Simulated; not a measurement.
# Band gap of CBrF3 (P2_1/c) from density functionals to GW

What gap does each level of theory give for CBrF3 (P2_1/c), and in what time?

Calculated with an electronic-structure code; density functionals, hybrids and G0W0, plane waves, PAW.

## 1. Starting point

It takes space group P2_1/c (No. 14, monoclinic). Conventional cell: a = 7.962 Å, b = 5.853 Å, c = 8.146 Å, α = 90.00°, β = 111.72°, γ = 90.00°. Nearest to C lie 3 F at 1.34 Å and 1 Br at 1.95 Å. Br has 1 C at 1.95 Å nearest. F has 1 C at 1.34 Å nearest. Nearest to F lie 1 C at 1.34 Å. Nearest to F lie 1 C at 1.34 Å. Farther neighbours and most contacts between anions are not listed.

Geometry: measured cell, ions relaxed with PBE. The runs that relaxed it are not among those shown.

The logs state that the PAW files were generated under PBE.

## 2. LDA on the 4×4×4 mesh

This step: DFT, LDA, plane waves, PAW; PAW set soft_1.

input.yaml reads:

```yaml
crystal:
  lattice:
    - [7.9616, 0.0, 0.0]
    - [0.0, 5.8533, 0.0]
    - [-3.0148630402, 0.0, 7.5675568613]
  atoms:
    - { symbol: C, position: [0.8019228836, 0.1087765861, 0.6875466131] }
    - { symbol: C, position: [0.1980771164, 0.6087765861, 0.8124533869] }
    - { symbol: C, position: [0.1980771164, 0.8912234139, 0.3124533869] }
    - { symbol: C, position: [0.8019228836, 0.3912234139, 0.1875466131] }
    - { symbol: Br, position: [0.6476672577, 0.8868198133, 0.741661624] }
    - { symbol: Br, position: [0.3523327423, 0.3868198133, 0.758338376] }
    - { symbol: Br, position: [0.3523327423, 0.1131801867, 0.258338376] }
    - { symbol: Br, position: [0.6476672577, 0.6131801867, 0.241661624] }
    - { symbol: F, position: [0.9620068759, 0.121725103, 0.8217929354] }
    - { symbol: F, position: [0.0379931241, 0.621725103, 0.6782070646] }
    - { symbol: F, position: [0.0379931241, 0.878274897, 0.1782070646] }
    - { symbol: F, position: [0.9620068759, 0.378274897, 0.3217929354] }
    - { symbol: F, position: [0.7241975736, 0.3156138772, 0.6613413935] }
    - { symbol: F, position: [0.2758024264, 0.8156138772, 0.8386586065] }
    - { symbol: F, position: [0.2758024264, 0.6843861228, 0.3386586065] }
    - { symbol: F, position: [0.7241975736, 0.1843861228, 0.1613413935] }
    - { symbol: F, position: [0.8298667462, 0.0478050269, 0.5413839642] }
    - { symbol: F, position: [0.1701332538, 0.5478050269, 0.9586160358] }
    - { symbol: F, position: [0.1701332538, 0.9521949731, 0.4586160358] }
    - { symbol: F, position: [0.8298667462, 0.4521949731, 0.0413839642] }
kpoints:
  mp_grid: { grid: [4, 4, 4] }
  band_path:
    path:
      - [0.0, 0.0, 0.0]
      - [0.0, 0.5, 0.0]
      - [0.0, 0.5, 0.5]
      - [0.0, 0.0, 0.5]
      - [-0.5, 0.0, 0.5]
      - [-0.5, 0.5, 0.5]
      - [-0.5, 0.5, 0.0]
      - [-0.5, 0.0, 0.0]
      - [-0.5, 0.35, 0.0]
      - [0.0, 0.0, 0.15]
    npoints: 1
hamiltonian:
  xc: lda
  pseudopotentials: { kind: paw, paw: { folder: soft_1 }, xc_functional: pbe }
scf:
  occupations: { method: fixed }
  n_extra_bands: 10
output:
  eigenvalues: true
  forces: true
  stress: true
```

Started as:

```bash
$ dft run input.yaml --threads 2 --pin off --max-ram 92160MiB --backend cuda --events-out ev --progress --plain --runs-dir out --devices 1 --max-vram 13GiB
```

Numbers of over 12 decimals in the logs are rounded to 6 here.

What it wrote:

```text
scf.n_extra_bands = 10 over 64 filled bands (N_el = 128.0): the run solves 74 bands
GPUs: using 1 of 1 available (devices: 1).
Engine: dft, x86_64-unknown-linux-gnu
Pseudopotentials: kind: paw
Pseudopotential: C, paw, valence charge 4, recommended cutoff 420 eV (normal), soft_1/C.paw
Pseudopotential: Br, paw, valence charge 7, recommended cutoff 420 eV (normal), soft_1/Br.paw
Pseudopotential: F, paw, valence charge 7, recommended cutoff 420 eV (normal), soft_1/F.paw
Functional definition: SPW92
  exchange = slater_x
  correlation = pw_c
device memory: the entry about to start is reckoned to put 4.5 GiB on a device that reports 53.5 GiB free (of which the cap on the GPU budget leaves the run 13.0 GiB)
GPU FFT provider: cuFFT
GPU libraries: cuBLAS 13.8.2, cuFFT 12.4.0, cuSOLVER 12.3.4
Crystal: 20 atoms, lattice volume = 352.661 Å³
Basis set: ecut = 420 eV, 6897 PW (Γ)
Bands: 74, of which v1, the nominal top of the filled ones, is band 64 counted from 1 (63 counted from 0)
Symmetry: 4 space group operations
Space group: P21/c (ITA 14), of the structure as read, at distance tolerance 7.1e-5 Å
k-points: 30 of 64
Non-local potential: C, projectors of the file, l = 0: 2, l = 1: 2, l = 2: 1
Non-local potential: Br, projectors of the file, l = 0: 2, l = 1: 2, l = 2: 2
Non-local potential: F, projectors of the file, l = 0: 2, l = 1: 2, l = 2: 1
PAW form: soft (Blöchl's): semilocal exchange-correlation on the pseudo side does not see the compensation charge
PAW frozen core: C, regenerated for the run's functional, and the local potential with it (the file was generated under x = pbe(κ = 0.804, μ = 0.219515), c = pbe(β = 0.066725))
PAW frozen core: Br, regenerated for the run's functional, and the local potential with it (the file was generated under x = pbe(κ = 0.804, μ = 0.219515), c = pbe(β = 0.066725))
PAW frozen core: F, regenerated for the run's functional, and the local potential with it (the file was generated under x = pbe(κ = 0.804, μ = 0.219515), c = pbe(β = 0.066725))
PAW one-centre angular grid: C, 110 points (default); XC on 64 Gauss nodes
PAW one-centre angular grid: Br, 110 points (default); XC on 64 Gauss nodes
PAW one-centre angular grid: F, 110 points (default); XC on 64 Gauss nodes
Initial density: superposition of atomic densities (chi_scale 0.1, normalization cell, long waves kept (reshape's long-wave potential 0.82 eV rms))
Initial wavefunctions: pseudopotential atomic-orbital guess
GPU buffer pool allocated for 129600 grid points (all kernels)
GPU transforms: local potential and band sums: pruned to the plane-wave sphere, on 54×40×60
Functional: x = slater, c = lda
SCF iter   1: F=—  HF=-21270.392784 eV  |F-HF|=—  |Δ(HF+E_count)|=         —  Δρ=6.93e-2  dr2=1.54e1  ethr=3.10e-3  ⟨swp⟩=5.0  Hψ=7742  notcnv=0  defer=184
preconditioner: auto → Resta (q_TF=auto, 2.304 Å⁻¹)  ε∞=3.2  [insulator: Δε(μ)=5.486 eV  Ē_g=15.147 eV  n_scr=66 (ndim 8)  ℏωp=22.4 eV  f_vac=0.154  ε∞_Penn≈3.2]
SCF iter   2: F=—  HF=-21265.974010 eV  |F-HF|=—  |Δ(HF+E_count)|=    4.42e0  Δρ=3.26e-2  dr2=2.59e0  ethr=3.10e-3  ⟨swp⟩=3.0  Hψ=4107  notcnv=0  defer=215
SCF iter   3: F=—  HF=-21265.142933 eV  |F-HF|=—  |Δ(HF+E_count)|=   8.31e-1  Δρ=1.13e-2  dr2=4.32e-1  ethr=2.02e-3  ⟨swp⟩=2.0  Hψ=4121  notcnv=0  defer=199
SCF iter   4: F=—  HF=-21265.006232 eV  |F-HF|=—  |Δ(HF+E_count)|=   1.37e-1  Δρ=3.65e-3  dr2=5.26e-2  ethr=3.37e-4  ⟨swp⟩=2.0  Hψ=3717  notcnv=0  defer=240
SCF iter   5: F=—  HF=-21264.992878 eV  |F-HF|=—  |Δ(HF+E_count)|=   1.34e-2  Δρ=1.20e-3  dr2=6.05e-3  ethr=4.11e-5  ⟨swp⟩=2.0  Hψ=4081  notcnv=0  defer=240
SCF iter   6: F=—  HF=-21264.992660 eV  |F-HF|=—  |Δ(HF+E_count)|=   2.18e-4  Δρ=2.47e-4  dr2=2.44e-4  ethr=4.72e-6  ⟨swp⟩=2.0  Hψ=3420  notcnv=0  defer=240
SCF iter   7: F=—  HF=-21264.992715 eV  |F-HF|=—  |Δ(HF+E_count)|=   5.46e-5  Δρ=1.70e-4  dr2=6.01e-5  ethr=1.90e-7  ⟨swp⟩=2.0  Hψ=3753  notcnv=0  defer=240
SCF iter   8: F=—  HF=-21264.993102 eV  |F-HF|=—  |Δ(HF+E_count)|=   3.87e-4  Δρ=6.12e-5  dr2=8.95e-6  ethr=4.70e-8  ⟨swp⟩=2.0  Hψ=3720  notcnv=0  defer=195
SCF iter   9: F=—  HF=-21264.993102 eV  |F-HF|=—  |Δ(HF+E_count)|=   2.26e-7  Δρ=1.03e-5  dr2=4.40e-7  ethr=6.99e-9  ⟨swp⟩=2.0  Hψ=3240  notcnv=0  defer=193
SCF iter  10: F=-21264.993102 eV  HF=-21264.993102 eV  |F-HF|=7.93e-9  |Δ(HF+E_count)|=   1.57e-7  Δρ=2.30e-6  dr2=2.15e-8  ethr=7.81e-11  ⟨swp⟩=18.5  Hψ=14770  notcnv=0
SCF 1 converged in 10 iterations: F = -21264.993102 eV  dr2 = 2.15e-8
[...]
device memory: the entry about to start is reckoned to put 2.8 GiB on a device that reports 60.1 GiB free (of which the cap on the GPU budget leaves the run 13.0 GiB)
NSCF: frozen V_eff on 10 k-points
SCF converged after 10 iterations
Free energy (F): -21264.993102 eV
Harris-Foulkes:  -21264.993102 eV  (|F-HF|=7.93e-9)
Internal energy: -21264.993102 eV  (E = F + TS)
E sigma→0 (E₀):  -21264.993102 eV
Fermi energy:    -0.206705 eV
--- Per-component energies (eV) ---
  E_band       = -1181.188667
  E_kinetic    = 3208.413419
  E_local      = -12184.254645  (includes V_loc(G=0)·N_el)
  E_nonlocal   = 1378.578042
  E_hartree    = 4584.381859
  E_xc         = -1849.338945
  E_vxc        = -1813.633057  (∫ρ·V_xc dr)
  E_paw        = -11574.149916  (= ΣΔE_a)
  E_vpaw       = -939.065494  (= ΣTr[D̂ρ^β])
  E_aug_tail   = 0.008461  (compensation charges beyond the density's cutoff)
  E_ewald      = -4831.067773
  E_core_change = 2.436395  (= ΣΔE_core)
  E_smearing   = -0.000000  (= −TS)
  E_closure    = -0.000000  (closes the sum)
  Σ components = -21264.993102   (vs F -21264.993102, Δ=0.00e0)
--- Forces (eV/Å), atoms counted from 1 ---
  atom   1  C      0.32517922     0.30224921    -0.09536644
  atom   2  C     -0.32517922     0.30224921     0.09536644
  atom   3  C     -0.32517922    -0.30224921     0.09536644
  atom   4  C      0.32517922    -0.30224921    -0.09536644
  atom   5  Br     0.25500161     0.28525389    -0.10620558
  atom   6  Br    -0.25500161     0.28525389     0.10620558
  atom   7  Br    -0.25500161    -0.28525389     0.10620558
  atom   8  Br     0.25500161    -0.28525389    -0.10620558
  atom   9  F     -0.55651537    -0.02744742    -0.67108546
  atom  10  F      0.55651537    -0.02744742     0.67108546
  atom  11  F      0.55651537     0.02744742     0.67108546
  atom  12  F     -0.55651537     0.02744742    -0.67108546
  atom  13  F      0.35865588    -0.78637050     0.15025219
  atom  14  F     -0.35865588    -0.78637050    -0.15025219
  atom  15  F     -0.35865588     0.78637050    -0.15025219
  atom  16  F      0.35865588     0.78637050     0.15025219
  atom  17  F     -0.42972290     0.23582860     0.71036179
  atom  18  F      0.42972290     0.23582860    -0.71036179
  atom  19  F      0.42972290    -0.23582860    -0.71036179
  atom  20  F     -0.42972290    -0.23582860     0.71036179
  max |Σ_I F_I| component: 4.44e-16 eV/Å
--- Stress (GPa, compression-positive) ---
       -3.222695       0.000000      -0.062150
        0.000000      -3.328243      -0.000000
       -0.062150      -0.000000      -3.401277
  P = ⅓ Tr σ = -3.3174 GPa (-33.174 kbar)
--- Band table (eV; the first three rows and the last of 30) ---
  k-point 0: bands = [... 60 lower, -0.4235, -0.3378, -0.2893, -0.2702, 4.5678, 4.8608, 5.0136, 5.1915, ... 6 higher]
  k-point 1: bands = [... 60 lower, -0.3863, -0.3764, -0.3408, -0.2436, 4.5970, 4.8018, 5.0833, 5.1928, ... 6 higher]
  k-point 2: bands = [... 60 lower, -0.3961, -0.3961, -0.2826, -0.2826, 4.6847, 4.6847, 5.1705, 5.1705, ... 6 higher]
  k-point 29: bands = [... 60 lower, -0.4990, -0.4990, -0.3337, -0.3337, 4.8509, 4.8509, 5.0276, 5.0276, ... 6 higher]
```

It took 17 s on 1 × NVIDIA H100 80GB HBM3 (shared by 6 runs) with 2 threads of AMD EPYC 7R13 (Zen 3), shared host; peak memory 0.98 GiB.

In the SCF lines HF is the Harris–Foulkes energy and dr2 the Hartree energy of the density residual, in eV; the loop may stop once dr2 is under the threshold and the program's other checks hold. Hψ counts applications of the Hamiltonian.

Numbers from this step:

| Item | Value |
| --- | --- |
| pressure | -3.317 GPa |
| gap | 4.765 eV |
| valence top at | k = (-0.500, 0.350, 0.000) |
| conduction bottom at | Γ |
| least direct gap | 4.825 eV |

Over mesh and listed points the gap is 4.765 eV, from k = (-0.500, 0.350, 0.000) to k = Γ. The least direct gap found is 4.825 eV, at k = (0.000, 0.000, 0.150). On the 4×4×4 mesh alone the same run gives 4.775 eV, so that mesh misses an edge of LDA: 4.775 − 4.765 = +0.010 eV.

## 3. PBEsol on the 4×4×4 mesh

This step: DFT, PBEsol, plane waves, PAW; PAW set soft_1.

Changes to input.yaml since step 2:

```diff
@@ -42,3 +42,3 @@
 hamiltonian:
-  xc: lda
+  xc: pbesol
   pseudopotentials: { kind: paw, paw: { folder: soft_1 }, xc_functional: pbe }
```

What it wrote:

```text
[...]
GPUs: using 1 of 1 available (devices: 1).
[...]
GPU FFT provider: cuFFT
GPU libraries: cuBLAS 13.8.2, cuFFT 12.4.0, cuSOLVER 12.3.4
Crystal: 20 atoms, lattice volume = 352.661 Å³
Basis set: ecut = 420 eV, 6897 PW (Γ), exchange–correlation on 108×80×120 points (8 copies of the dense FFT grid, shifted against one another)
Bands: 74, of which v1, the nominal top of the filled ones, is band 64 counted from 1 (63 counted from 0)
Symmetry: 4 space group operations
[...]
k-points: 30 of 64
[...]
GPU buffer pool allocated for 129600 grid points (all kernels)
[...]
SCF iter   1: F=—  HF=-21536.764595 eV  |F-HF|=—  |Δ(HF+E_count)|=         —  Δρ=6.85e-2  dr2=1.49e1  ethr=3.10e-3  ⟨swp⟩=5.0  Hψ=7748  notcnv=0  defer=184
[...]
atom   8  Br     0.13975256    -0.17003301    -0.06968811
[...]
atom  17  F     -0.21655866     0.10030861     0.33653910
  atom  18  F      0.21655866     0.10030861    -0.33653910
  atom  19  F      0.21655866    -0.10030861    -0.33653910
  atom  20  F     -0.21655866    -0.10030861     0.33653910
  max |Σ_I F_I| component: 5.55e-17 eV/Å
--- Stress (GPa, compression-positive) ---
       -0.518944       0.000000       0.004298
        0.000000      -0.566595      -0.000000
        0.004298      -0.000000      -0.515800
  P = ⅓ Tr σ = -0.5338 GPa (-5.338 kbar)
--- Band table (eV; the first three rows and the last of 30) ---
  k-point 0: bands = [... 60 lower, -0.1984, -0.1158, -0.0685, -0.0522, 4.8957, 5.1805, 5.3860, 5.5183, ... 6 higher]
  k-point 1: bands = [... 60 lower, -0.1626, -0.1514, -0.1189, -0.0262, 4.9242, 5.1232, 5.4396, 5.5210, ... 6 higher]
  k-point 2: bands = [... 60 lower, -0.1708, -0.1708, -0.0637, -0.0637, 5.0096, 5.0096, 5.5063, 5.5063, ... 6 higher]
  k-point 29: bands = [... 60 lower, -0.2742, -0.2742, -0.1111, -0.1111, 5.1890, 5.1890, 5.3502, 5.3502, ... 6 higher]
[key lines of the parts left out:]
SCF converged after 10 iterations
Free energy (F): -21531.909074 eV
Fermi energy:    0.009864 eV
```

The job ended after 8.1 s (1 × NVIDIA H100 80GB HBM3 (shared by 6 runs) with 2 threads; peak memory 1 GiB).

This step gave:

```
pressure             : -0.5338 GPa
gap                  : 4.877 eV
valence top at       : k = (-0.500, 0.350, 0.000)
conduction bottom at : Γ
least direct gap     : 4.935 eV
```

Over mesh and listed points the gap is 4.877 eV, from k = (-0.500, 0.350, 0.000) to k = Γ. The least direct gap found is 4.935 eV, at k = (0.000, 0.000, 0.150). On the 4×4×4 mesh alone the same run gives 4.886 eV, so that mesh misses an edge of PBEsol: 4.886 − 4.877 = +0.009 eV. PBEsol against LDA: 4.877 − 4.765 = +0.112 eV, with the same mesh, files and cutoff, and both edges at the same k points.

## 4. PBE on the 4×4×4 mesh

Levels along a band path and on the mesh show where this functional puts the band edges.

This step: DFT, PBE, plane waves, PAW; PAW set soft_1.

Changes to input.yaml since step 3:

```diff
@@ -34,14 +34,15 @@
       - [0.0, 0.0, 0.5]
+      - [0.0, 0.0, 0.0]
       - [-0.5, 0.0, 0.5]
       - [-0.5, 0.5, 0.5]
+      - [0.0, 0.5, 0.0]
       - [-0.5, 0.5, 0.0]
       - [-0.5, 0.0, 0.0]
-      - [-0.5, 0.35, 0.0]
-      - [0.0, 0.0, 0.15]
-    npoints: 1
+      - [0.0, 0.0, 0.0]
+    npoints: 10
 hamiltonian:
-  xc: pbesol
-  pseudopotentials: { kind: paw, paw: { folder: soft_1 }, xc_functional: pbe }
+  xc: pbe
+  pseudopotentials: { kind: paw, paw: { folder: soft_1 } }
 scf:
-  occupations: { method: fixed }
+  occupations: { method: fermi_dirac, width: 0.02 }
   n_extra_bands: 10
@@ -51 +52,5 @@
   stress: true
+  write_density: true
+  write_potential: true
+  elf: true
+  volumetric_format: npy
```

What it wrote:

```text
[...]
GPUs: using 1 of 1 available (devices: 1).
[...]
GPU FFT provider: cuFFT
GPU libraries: cuBLAS 13.8.2, cuFFT 12.4.0, cuSOLVER 12.3.4
Crystal: 20 atoms, lattice volume = 352.661 Å³
Basis set: ecut = 420 eV, 6897 PW (Γ), exchange–correlation on 108×80×120 points (8 copies of the dense FFT grid, shifted against one another)
[...]
k-point 0: bands = [... 60 lower, -0.1499, -0.0677, -0.0212, -0.0044, 4.9616, 5.2392, 5.4454, 5.5725, ... 6 higher]
  k-point 1: bands = [... 60 lower, -0.1134, -0.1029, -0.0718, 0.0205, 4.9895, 5.1835, 5.4964, 5.5749, ... 6 higher]
  k-point 2: bands = [... 60 lower, -0.1218, -0.1218, -0.0171, -0.0171, 5.0729, 5.0729, 5.5603, 5.5603, ... 6 higher]
  k-point 29: bands = [... 60 lower, -0.2237, -0.2237, -0.0637, -0.0637, 5.2536, 5.2536, 5.4068, 5.4068, ... 6 higher]
[key lines of the parts left out:]
SCF converged after 10 iterations
Free energy (F): -21830.083820 eV
Fermi energy:    2.528712 eV
P = ⅓ Tr σ = 1.4166 GPa (14.166 kbar)
```

Wall time 18 s (1 × NVIDIA H100 80GB HBM3 (shared by 6 runs) with 2 threads); peak memory 1.3 GiB; 28 s of CPU time.

Numbers from this step:

```
pressure             : 1.417 GPa
gap                  : 4.897 eV
valence top at       : k = (-0.500, 0.350, 0.000)
conduction bottom at : Γ
least direct gap     : 4.954 eV
```

Over mesh and path the gap is 4.897 eV, from k = (-0.500, 0.350, 0.000) to k = Γ. The least direct gap found is 4.954 eV, at k = (0.000, 0.000, 0.150). On the 4×4×4 mesh alone the same run gives 4.906 eV, so that mesh misses an edge of PBE: 4.906 − 4.897 = +0.009 eV. PBE against PBEsol: 4.897 − 4.877 = +0.020 eV, with the same mesh, files and cutoff, and both edges at the same k points.

## 5. PBE+SOC on the 4×4×4 mesh

This run has two-component orbitals with spin-orbit coupling.

This step: DFT, PBE with spin-orbit coupling, plane waves, PAW; PAW set soft_1.

Changes to input.yaml since step 4:

```diff
@@ -34,16 +34,18 @@
       - [0.0, 0.0, 0.5]
-      - [0.0, 0.0, 0.0]
       - [-0.5, 0.0, 0.5]
       - [-0.5, 0.5, 0.5]
-      - [0.0, 0.5, 0.0]
       - [-0.5, 0.5, 0.0]
       - [-0.5, 0.0, 0.0]
-      - [0.0, 0.0, 0.0]
-    npoints: 10
+      - [-0.5, 0.35, 0.0]
+      - [0.0, 0.0, 0.15]
+    npoints: 1
 hamiltonian:
   xc: pbe
-  pseudopotentials: { kind: paw, paw: { folder: soft_1 } }
+  pseudopotentials: { kind: paw_fr, paw: { folder: soft_1 } }
 scf:
-  occupations: { method: fermi_dirac, width: 0.02 }
-  n_extra_bands: 10
+  occupations: { method: fixed }
+  n_extra_bands: 20
+magnetization:
+  noncollinear: true
+  spin_orbit: true
 output:
```

What it wrote:

```text
[...]
GPUs: using 1 of 1 available (devices: 1).
[...]
non-collinear run that drives no moment, with spin-orbit: no starting moment large enough to seed its density (crystal.atoms[].spin), no starting occupations that ask for one, no magnetisation constraint and no magnetic field, so the semilocal B_xc is pinned to zero
[...]
k-point 0: bands = [... 124 lower, 0.0409, 0.0409, 0.0891, 0.0891, 4.9637, 4.9637, 5.2412, 5.2412, ... 16 higher]
  k-point 1: bands = [... 124 lower, 0.0316, 0.0316, 0.0918, 0.0918, 4.9916, 4.9916, 5.1855, 5.1855, ... 16 higher]
  k-point 2: bands = [... 124 lower, 0.0638, 0.0638, 0.0638, 0.0638, 5.0750, 5.0750, 5.0750, 5.0750, ... 16 higher]
  k-point 29: bands = [... 124 lower, -0.0114, -0.0114, 0.0226, 0.0226, 5.2532, 5.2532, 5.2591, 5.2591, ... 16 higher]
[key lines of the parts left out:]
SCF converged after 10 iterations
Magnetization: |M| = 0.0000 μB,  M = (+0.0000, +0.0000, +0.0000) μB
Free energy (F): -21831.563559 eV
Fermi energy:    0.108704 eV
P = ⅓ Tr σ = 1.4432 GPa (14.432 kbar)
```

It took 20 s on 1 × NVIDIA H100 80GB HBM3 (shared by 6 runs) with 2 threads; peak memory 2.3 GiB; 28 s of CPU time.

This step gave:

| Item | Value |
| --- | --- |
| pressure | 1.443 GPa |
| gap | 4.849 eV |
| valence top at | k = (-0.500, 0.350, 0.000) |
| conduction bottom at | Γ |
| least direct gap | 4.875 eV |

Over mesh and listed points the gap is 4.849 eV, from k = (-0.500, 0.350, 0.000) to k = Γ. The least direct gap found is 4.875 eV, at k = Γ. On the 4×4×4 mesh alone the same run gives 4.855 eV, so that mesh misses an edge of PBE+SOC: 4.855 − 4.849 = +0.006 eV. PBE+SOC against PBE: 4.849 − 4.897 = −0.048 eV, with the same mesh, set of files (read in its fully relativistic form for the spin-orbit run) and cutoff, and both edges at the same k points. The spin-orbit run sees mesh and listed points alone, so its gap is an upper bound: the coupling can move an edge off these points, and the change over the zone, its sign included where it is small, is not known.

[end of part 1 of 3]

[Paths, hosts, dates, memory and timing lines, banners, echoed tables and standing remarks are left out of the program output.]

[Logs are printed without paths, hosts, clocks, repeated set-up lines and the standing remarks that a program may print on its own settings, such as how far it seeks lower states.]

[Runs of the session that timed out or met a known fault of the program may be left out.]

[Cells called generated may have been cut or substituted from an entry of the Crystallography Open Database or the Materials Project.]

[Hosts, paths, dates, database ids (printed as entryN), source tags and the programs' standing remarks are cut or masked in the printed files.]

[Where an RPA ε∞ is given, it is that of the G0W0 mesh and is not shown converged in it. Names of k-points follow the symmetry that the program found, which can be lower than the space group named. Band edges on a path are those of the sampled points; other points can move an edge, and change direct to indirect where valleys lie close.]

[Hybrid gaps are those of their k-mesh and are not shown converged in it.]
